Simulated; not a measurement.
Records of electronic-structure calculations.

### Magnetic state of SrIrO3 from several starts

Symmetry: Pnma, No. 62, orthorhombic system. Conventional cell: a = 5.689 Å, b = 7.944 Å, c = 5.642 Å, α = 90.00°, β = 90.00°, γ = 90.00°. Nearest to Sr lie 8 O at 2.43 to 2.83 Å. Nearest to Ir lie 6 O at 2.04 to 2.06 Å. Nearest to O lie 2 Ir at 2.04 Å and 2 Sr at 2.43 to 2.57 Å. Nearest to O lie 2 Ir at 2.06 Å and 3 Sr at 2.46 to 2.83 Å. Farther neighbours and most contacts between anions are not listed.

* method: PBEsol with U = 2 eV on Ir d; plane-wave spin-polarised DFT, collinear, default PAW files, self-consistent single point (and 2 further levels or steps)
* program: unnamed code
* settings of one run: cutoff 420 eV, 6×4×6 k-mesh, Fermi-Dirac occupations, smearing width 0.05 eV, start orbitals atoms, PAW set soft 2
* cost: 6 runs, 34 min in all on 16 threads of Arm Neoverse V1, shared host (the runs of this entry)
* notes: In doubt: warnings of the run leave room for a lower electronic state (in some of the runs), so energies may not be the lowest and differences between runs may mislead. The run is spin-polarised, with a total moment of 3.75 μB a cell. The program’s warnings: filled band counts differ across k points. Functional: PBEsol with U = 2 eV on Ir d. Moments collapse or turn in other orders of this system. The cell is a computed entry of a database, at its computed volume; whether it is the phase that this substance takes at low temperature was not checked, so the results belong to this structure alone. The self-consistent state leaves out spin–orbit coupling, though moments sit on 4d or 5d atoms. Some runs did not keep the orbital occupations they were started from; how far that moves their energies was not tested.
* lowest state found: ferromagnetic (initial ferro ++++)
* largest site moment in that state: 0.402 μB
* net moment a cell in that state: 3.75 μB
* next state: antiferromagnetic, 12.4 meV a magnetic atom higher

Of the runs that finished, the ferromagnetic state from the start «ferro ++++» lies lowest, with moments up to 0.402 μB, 12 meV a magnetic atom below the next, an antiferromagnetic state. 2 of 5 starts lost or turned typed moments, so their energies belong to the state reached, not the one typed.

[Hosts, paths, dates, database ids (printed as entryN), source tags and the programs' standing remarks are cut or masked in the printed files.]

[Where a cell is said to come from a database of computed structures, the database is the Materials Project.]
